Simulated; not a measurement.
## Cu2O (Cuprite, Pn-3m): zone-centre modes under pressure

Aim: how do the optical modes of Cu2O (Cuprite, Pn-3m) move with volume?

Calculated with an electronic-structure code; DFT LDA, scalar-relativistic, plane waves, PAW; PAW set soft_1.

The database entry behind the starting cell differs from later determinations by our own check (0.1 to 0.3 % short, probably kX units), so it need not match the best structure at ambient conditions.

**1. The structure**

Symmetry: Pn-3m, No. 224, cubic system. Conventional cell: a = 4.260 Å, b = 4.260 Å, c = 4.260 Å, α = 90.00°, β = 90.00°, γ = 90.00°. Nearest to O lie 4 Cu at 1.84 Å. Cu has 2 O at 1.84 Å nearest. Farther neighbours and most contacts between anions are not listed.

**2. A rough relaxation first**

A rough relaxation comes first, because large forces or stress need no tight tolerances yet.

File input.yaml:

```yaml
crystal:
  lattice:
    - [4.26, 0.0, 0.0]
    - [0.0, 4.26, 0.0]
    - [0.0, 0.0, 4.26]
  atoms:
    - { symbol: O, position: [0.0, 0.0, 0.0] }
    - { symbol: O, position: [0.5, 0.5, 0.5] }
    - { symbol: Cu, position: [0.25, 0.25, 0.25] }
    - { symbol: Cu, position: [0.25, 0.75, 0.75] }
    - { symbol: Cu, position: [0.75, 0.75, 0.25] }
    - { symbol: Cu, position: [0.75, 0.25, 0.75] }
kpoints:
  mp_grid: { grid: [6, 6, 6] }
hamiltonian:
  xc: lda
  pseudopotentials: { kind: paw, paw: { folder: soft_1 }, xc_functional: pbe }
scf:
  occupations: { method: gaussian, width: 0.1 }
output:
  forces: true
  stress: true
  eigenvalues: true
relax:
  adjacent_minimum: "off"
  f_tol: 0.05
  max_steps: 80
  cell: { stress_tol: 0.5 }
```

On the command line:

```sh
$ dft run input.yaml --threads 8 --pin off --max-ram 16384MiB --backend cpu --events-out ev --progress --plain --runs-dir out
```

Numbers of over 12 decimals in the logs are rounded to 6 here.

Output:

```text
The last accepted step is kept in <dir> (removed where the run ends without a failure and the disk answers)
Engine: dft, x86_64-unknown-linux-gnu
Pseudopotentials: kind: paw
Pseudopotential: O, paw, valence charge 6, recommended cutoff 420 eV (normal), soft_1/O.paw
Pseudopotential: Cu, paw, valence charge 19, recommended cutoff 420 eV (normal), soft_1/Cu.paw
Functional definition: SPW92
[...]
cell:  # Å, volume = 72.3424 Å³
    - [4.166752, 0, 0]
    - [0, 4.166752, 0]
    - [0, 0, 4.166752]
  atoms:
    - { symbol: O, position: [0, 0, 0] }
    - { symbol: O, position: [0.5, 0.5, 0.5] }
    - { symbol: Cu, position: [0.25, 0.25, 0.25] }
    - { symbol: Cu, position: [0.25, 0.750000, 0.750000] }
    - { symbol: Cu, position: [0.750000, 0.750000, 0.25] }
    - { symbol: Cu, position: [0.750000, 0.25, 0.750000] }
[key lines of the parts left out:]
SCF converged after 6 iterations
Free energy (F): -27330.643540 eV
Fermi energy:    11.804176 eV
P = ⅓ Tr σ = -0.1760 GPa (-1.760 kbar)
```

Elapsed: 3.7 s, on 8 threads of AMD EPYC 7B13 (Zen 3), shared host; peak memory 0.57 GiB; 23 s of CPU time.

Step by step:

```csv
step,energy less that of the first step (eV),largest force component (eV/Å),pressure (GPa),volume (Å³)
1,0.0000,0.0000,-8.48,77.31
2,-0.1078,0.0000,-4.66,74.84
3,-0.1513,0.0000,0.66,72.03
4,-0.1512,0.0000,0.00,72.34
5*,-0.1427,0.0000,-0.18,72.34
```

Relaxation steps marked * repeat the geometry before them on a plane-wave basis chosen anew for their cell, so energy and pressure can jump there.

The run keeps the 48 symmetry operations that it works with, so distortions that break them were not tested.

```
conventional cell, symmetrised  before  after  change
                         a (Å)   4.260  4.167  -2.2 %
                         b (Å)   4.260  4.167  -2.2 %
                         c (Å)   4.260  4.167  -2.2 %
              volume (Å³/atom)   12.88  12.06  -6.4 %
```

The relaxed structure:

```xyz
6
Lattice="4.1668 0.0000 0.0000 0.0000 4.1668 0.0000 0.0000 0.0000 4.1668" Properties=species:S:1:pos:R:3 pbc="T T T"
O     0.0000    0.0000    0.0000
O     2.0834    2.0834    2.0834
Cu    1.0417    1.0417    1.0417
Cu    1.0417    3.1251    3.1251
Cu    3.1251    3.1251    1.0417
Cu    3.1251    1.0417    3.1251
```

This step gave:

```
pressure          : -0.1760 GPa
volume per atom   : 12.06 Å³
gap on the k-mesh : 0.7024 eV
```

In this step the volume went from 12.88 to 12.06 Å³/atom.

**3. Relaxation**

The cell and atoms are relaxed, since residual forces and stress would shift the frequencies.

File input.yaml:

```yaml
crystal:
  lattice:
    - [4.1667523629, 0.0, 0.0]
    - [0.0, 4.1667523629, 0.0]
    - [0.0, 0.0, 4.1667523629]
  atoms:
    - { symbol: O, position: [0.0, 0.0, 0.0] }
    - { symbol: O, position: [0.5, 0.5, 0.5] }
    - { symbol: Cu, position: [0.25, 0.25, 0.25] }
    - { symbol: Cu, position: [0.25, 0.75, 0.75] }
    - { symbol: Cu, position: [0.75, 0.75, 0.25] }
    - { symbol: Cu, position: [0.75, 0.25, 0.75] }
kpoints:
  mp_grid: { grid: [8, 8, 8] }
hamiltonian:
  xc: lda
  pseudopotentials: { kind: paw, paw: { folder: soft_1 }, xc_functional: pbe }
scf:
  occupations: { method: gaussian, width: 0.02 }
output:
  forces: true
  stress: true
  eigenvalues: true
  write_density: true
  write_potential: true
  elf: true
  volumetric_format: npy
relax:
  adjacent_minimum: "off"
  f_tol: 0.005
  max_steps: 80
  cell: { stress_tol: 0.05 }
```

Output:

```text
[...]
Crystal: 6 atoms, lattice volume = 72.342 Å³
Basis set: ecut = 420 eV, 1365 PW (Γ)
Bands: 53, of which v1, the nominal top of the filled ones, is band 44 counted from 1 (43 counted from 0)
Symmetry: 48 space group operations
[...]
k-points: 35 of 512
[...]
SCF iter   1: F=—  HF=-27331.067180 eV  |F-HF|=—  |Δ(HF+E_count)|=         —  Δρ=9.50e-2  dr2=3.29e0  ethr=3.10e-3  ⟨swp⟩=5.1  Hψ=5758  notcnv=0
[...]
SCF iter   9: F=-27330.645651 eV  HF=-27330.645651 eV  |F-HF|=3.80e-9  |Δ(HF+E_count)|=  3.71e-10  Δρ=3.93e-6  dr2=1.09e-8  ethr=1.14e-10  ⟨swp⟩=11.9  Hψ=10950  notcnv=0
SCF 1 converged in 9 iterations: F = -27330.645651 eV  dr2 = 1.09e-8
[...]
relax step   1: F+E_penalty+E_count = -27330.64565127 eV  Δ(F+E_penalty+E_count) = +0.000e0 eV  max|allowed force component| = 3.469e-18 eV/Å  Δτ_max = 0.0000 Å  P = -0.210 GPa  Ω = 72.342 Å³  (9 SCF iters, dr2 threshold 1.00e-7 eV, accepted)
Crystal: 6 atoms, lattice volume = 72.294 Å³
[...]
SCF iter   4: F=-27330.645808 eV  HF=-27330.645807 eV  |F-HF|=2.87e-8  |Δ(HF+E_count)|=   6.14e-8  Δρ=1.10e-5  dr2=5.09e-8  ethr=1.26e-10  ⟨swp⟩=7.1  Hψ=9372  notcnv=0
SCF 2 converged in 4 iterations: F = -27330.645808 eV  dr2 = 5.09e-8
[...]
relax step   2: F+E_penalty+E_count = -27330.64580751 eV  Δ(F+E_penalty+E_count) = -1.562e-4 eV  max|allowed force component| = 6.823e-17 eV/Å  Δτ_max = 0.0000 Å  P = -0.111 GPa  Ω = 72.294 Å³  energy of the carried Pulay correction = +1.078e-4 eV  (4 SCF iters, dr2 threshold 1.11e-7 eV, accepted)
Crystal: 6 atoms, lattice volume = 72.241 Å³
[...]
SCF iter   6: F=-27330.645946 eV  HF=-27330.645946 eV  |F-HF|=4.66e-10  |Δ(HF+E_count)|=   5.57e-9  Δρ=1.90e-6  dr2=2.35e-9  ethr=3.49e-11  ⟨swp⟩=5.0  Hψ=9836  notcnv=0
SCF 3 converged in 6 iterations: F = -27330.645946 eV  dr2 = 2.35e-9
relax step   3: F+E_penalty+E_count = -27330.64594598 eV  Δ(F+E_penalty+E_count) = -1.385e-4 eV  max|allowed force component| = 5.204e-17 eV/Å  Δτ_max = 0.0000 Å  P = +0.001 GPa  Ω = 72.241 Å³  energy of the carried Pulay correction = +2.278e-4 eV  (6 SCF iters, dr2 threshold 3.07e-8 eV, accepted)
[...]
SCF iter   6: F=-27330.645713 eV  HF=-27330.645713 eV  |F-HF|=3.64e-12  |Δ(HF+E_count)|=  9.82e-11  Δρ=2.02e-7  dr2=1.58e-11  ethr=1.00e-12  ⟨swp⟩=5.0  Hψ=7487  notcnv=0
SCF 4 converged in 6 iterations: F = -27330.645713 eV  dr2 = 1.58e-11
relax step   4: F+E_penalty+E_count = -27330.64571262 eV  Δ(F+E_penalty+E_count) = +2.334e-4 eV  max|allowed force component| = 5.320e-17 eV/Å  Δτ_max = 0.0000 Å  P = -0.004 GPa  Ω = 72.241 Å³  stress off target by 4.00e-3 GPa  SCF on the basis re-selected at this cell (its energy is not comparable with the rows above)  (6 SCF iters)
[...]
SCF converged after 6 iterations
Free energy (F): -27330.645713 eV
[...]
Internal energy: -27330.645713 eV  (E = F + TS)
E sigma→0 (E₀):  -27330.645713 eV
Fermi energy:    11.823242 eV
[...]
--- Stress (GPa, compression-positive) ---
       -0.004001       0.000000       0.000000
        0.000000      -0.004001      -0.000000
        0.000000      -0.000000      -0.004001
  P = ⅓ Tr σ = -0.0040 GPa (-0.040 kbar)
--- Band table (eV; the first three rows and the last of 35) ---
  k-point 0: bands = [... 40 lower, 9.7530, 11.4698, 11.4698, 11.4698, 12.1761, 12.4371, 12.4371, 19.7354, ... 5 higher]
  k-point 1: bands = [... 40 lower, 9.7357, 10.7533, 11.4259, 11.4259, 12.3146, 12.7196, 13.2108, 19.3895, ... 5 higher]
  k-point 2: bands = [... 40 lower, 9.7596, 9.9063, 11.2998, 11.2998, 12.7090, 13.4420, 14.0778, 18.5295, ... 5 higher]
  k-point 34: bands = [... 40 lower, 10.3840, 10.8452, 10.8452, 10.8452, 13.7844, 13.7844, 13.7844, 16.5560, ... 5 higher]
--- Relaxed structure (3 steps of the walk, 3 accepted, 1 SCFs on fresh bases) ---
[...]
cell:  # Å, volume = 72.2405 Å³
    - [4.164795, 0, 0]
    - [0, 4.164795, 0]
    - [0, 0, 4.164795]
  atoms:
    - { symbol: O, position: [0, 0, 0] }
    - { symbol: O, position: [0.5, 0.5, 0.5] }
    - { symbol: Cu, position: [0.25, 0.25, 0.25] }
    - { symbol: Cu, position: [0.25, 0.75, 0.75] }
    - { symbol: Cu, position: [0.75, 0.75, 0.25] }
    - { symbol: Cu, position: [0.75, 0.25, 0.75] }
```

Run time: 4.4 s. Hardware: 8 threads; peak memory 0.59 GiB.

Little changed from the start: no atom moved by 0.005 Å and no cell edge by 0.1 %.

This step gave:

```
pressure          : -0.004001 GPa
gap on the k-mesh : 0.7063 eV
volume per atom   : 12.04 Å³
```

Electrostatic potential energy in the ac plane at fractional y = 0.250, with atoms of Cu within 0.2 Å of it. With pseudopotentials it is smooth inside the atoms' cores, unlike the true potential.

Ten even steps from '_' (-59 eV) to '@' (15 eV), each cell a mean:
```
@@@@@@@@@@@@@@@@%%##****%%@@
@@@@@@@@@@@@@@@@##==::--++%%
@@@@@@@@@@@@@@%%++..____--**
@@@@@@@@@@@@@@%%++..____::**
@@@@@@@@@@@@@@@@**--....==##
@@@@@@@@@@@@@@@@%%**++++##%%
@@@@@@@@@@@@@@@@@@@@%%%%@@@@
@@@@##**##%%@@@@@@@@@@@@@@@@
@@##==::::==%%@@@@@@@@@@@@@@
%%++..____::##@@@@@@@@@@@@@@
%%++..____::**@@@@@@@@@@@@@@
@@**::....==##@@@@@@@@@@@@@@
@@%%**++++##@@@@@@@@@@@@@@@@
@@@@@@%%%%@@@@@@@@@@@@@@@@@@
```
Columns run along a (4.2 Å; values clipped at the 3rd and 97th percentile), rows up along c (4.2 Å). Atoms in or near the plane, at fractional coordinates: Cu at (0.25, 0.25), Cu at (0.75, 0.75).

ELF in the ac plane at fractional y = 0.250, with atoms of Cu within 0.2 Å of it. It is the smooth field of the valence electrons, not physical close to the nuclei.

Ten even steps from '_' (0.04) to '@' (0.70), each cell a mean:
```
----............::::......::
::....______..::::..::::....
....________....::::%%##::..
....________......--@@%%::..
....______..........--::..::
......__....--::......::::::
............--==::......::..
..::::::....::----..........
::::..::::..........______..
::::--##**::......________..
....==@@##::::..__________..
....::==--..::....______....
::......::::::............--
==::....::::............::--
```
Columns run along a (4.2 Å), rows up along c (4.2 Å). Atoms in or near the plane, at fractional coordinates: Cu at (0.25, 0.25), Cu at (0.75, 0.75).

Valence density in the ac plane at fractional y = 0.250, with atoms of Cu within 0.2 Å of it. It is the smooth field of the valence electrons, not physical close to the nuclei.

Ten steps, logarithmic in the rise over the least value, from '_' (0 e/Å³) to '@' (53 e/Å³), each cell a mean:
```
__________________..::::....
________________..--++++--..
________________--**@@@@++::
________________--##@@@@++::
________________::==##**--..
________________..::----..__
____________________________
____..::......______________
__..==**++--..______________
..::##@@%%++..______________
..--##@@@@**::______________
__::++####==..______________
__..::--::..________________
______....__________________
```
Columns run along a (4.2 Å), rows up along c (4.2 Å). Atoms in or near the plane, at fractional coordinates: Cu at (0.25, 0.25), Cu at (0.75, 0.75).

In this step the volume went from 12.06 to 12.04 Å³/atom.

**4. Tight relaxation**

Phonons need small forces and stress, so the relaxation is finished with tight tolerances on 8×8×8 k points.

File input.yaml:

```yaml
crystal:
  lattice:
    - [4.1647950722, 0.0, 0.0]
    - [0.0, 4.1647950722, 0.0]
    - [0.0, 0.0, 4.1647950722]
  atoms:
    - { symbol: O, position: [0.0, 0.0, 0.0] }
    - { symbol: O, position: [0.5, 0.5, 0.5] }
    - { symbol: Cu, position: [0.25, 0.25, 0.25] }
    - { symbol: Cu, position: [0.25, 0.75, 0.75] }
    - { symbol: Cu, position: [0.75, 0.75, 0.25] }
    - { symbol: Cu, position: [0.75, 0.25, 0.75] }
kpoints:
  mp_grid: { grid: [8, 8, 8] }
hamiltonian:
  xc: lda
  pseudopotentials: { kind: paw, paw: { folder: soft_1 }, xc_functional: pbe }
scf:
  occupations: { method: fixed }
output:
  forces: true
  stress: true
  eigenvalues: true
relax:
  adjacent_minimum: "off"
  f_tol: 0.001
  max_steps: 60
  cell: { stress_tol: 0.01 }
```

Output:

```text
[...]
Crystal: 6 atoms, lattice volume = 72.241 Å³
Basis set: ecut = 420 eV, 1365 PW (Γ)
Bands: 53, of which v1, the nominal top of the filled ones, is band 44 counted from 1 (43 counted from 0)
Symmetry: 48 space group operations
[...]
k-points: 35 of 512
[...]
cell:  # Å, volume = 72.2405 Å³
    - [4.1647950722, 0.0, 0.0]
    - [0.0, 4.1647950722, 0.0]
    - [0.0, 0.0, 4.1647950722]
  atoms:
    - { symbol: O, position: [0.0, 0.0, 0.0] }
    - { symbol: O, position: [0.5, 0.5, 0.5] }
    - { symbol: Cu, position: [0.25, 0.25, 0.25] }
    - { symbol: Cu, position: [0.25, 0.75, 0.75] }
    - { symbol: Cu, position: [0.75, 0.75, 0.25] }
    - { symbol: Cu, position: [0.75, 0.25, 0.75] }
[key lines of the parts left out:]
SCF converged after 8 iterations
Free energy (F): -27330.645713 eV
Fermi energy:    11.469801 eV
P = ⅓ Tr σ = -0.0040 GPa (-0.040 kbar)
```

It took 2.4 s on 8 threads; peak memory 0.59 GiB; 16 s of CPU time.

Little changed from the start: no atom moved by 0.005 Å and no cell edge by 0.1 %.

Numbers from this step:

```yaml
pressure: -0.003995 GPa
```

The forces vanish by symmetry and the pressure is -0.004 GPa, within the tolerances set. The cell now holds 12.04 Å³/atom.

[end of part 1 of 3]

[Logs are printed without paths, hosts, clocks, repeated set-up lines and the standing remarks that a program may print on its own settings, such as how far it seeks lower states.]

[Hosts, paths, dates, database ids (printed as entryN), source tags and the programs' standing remarks are cut or masked in the printed files.]
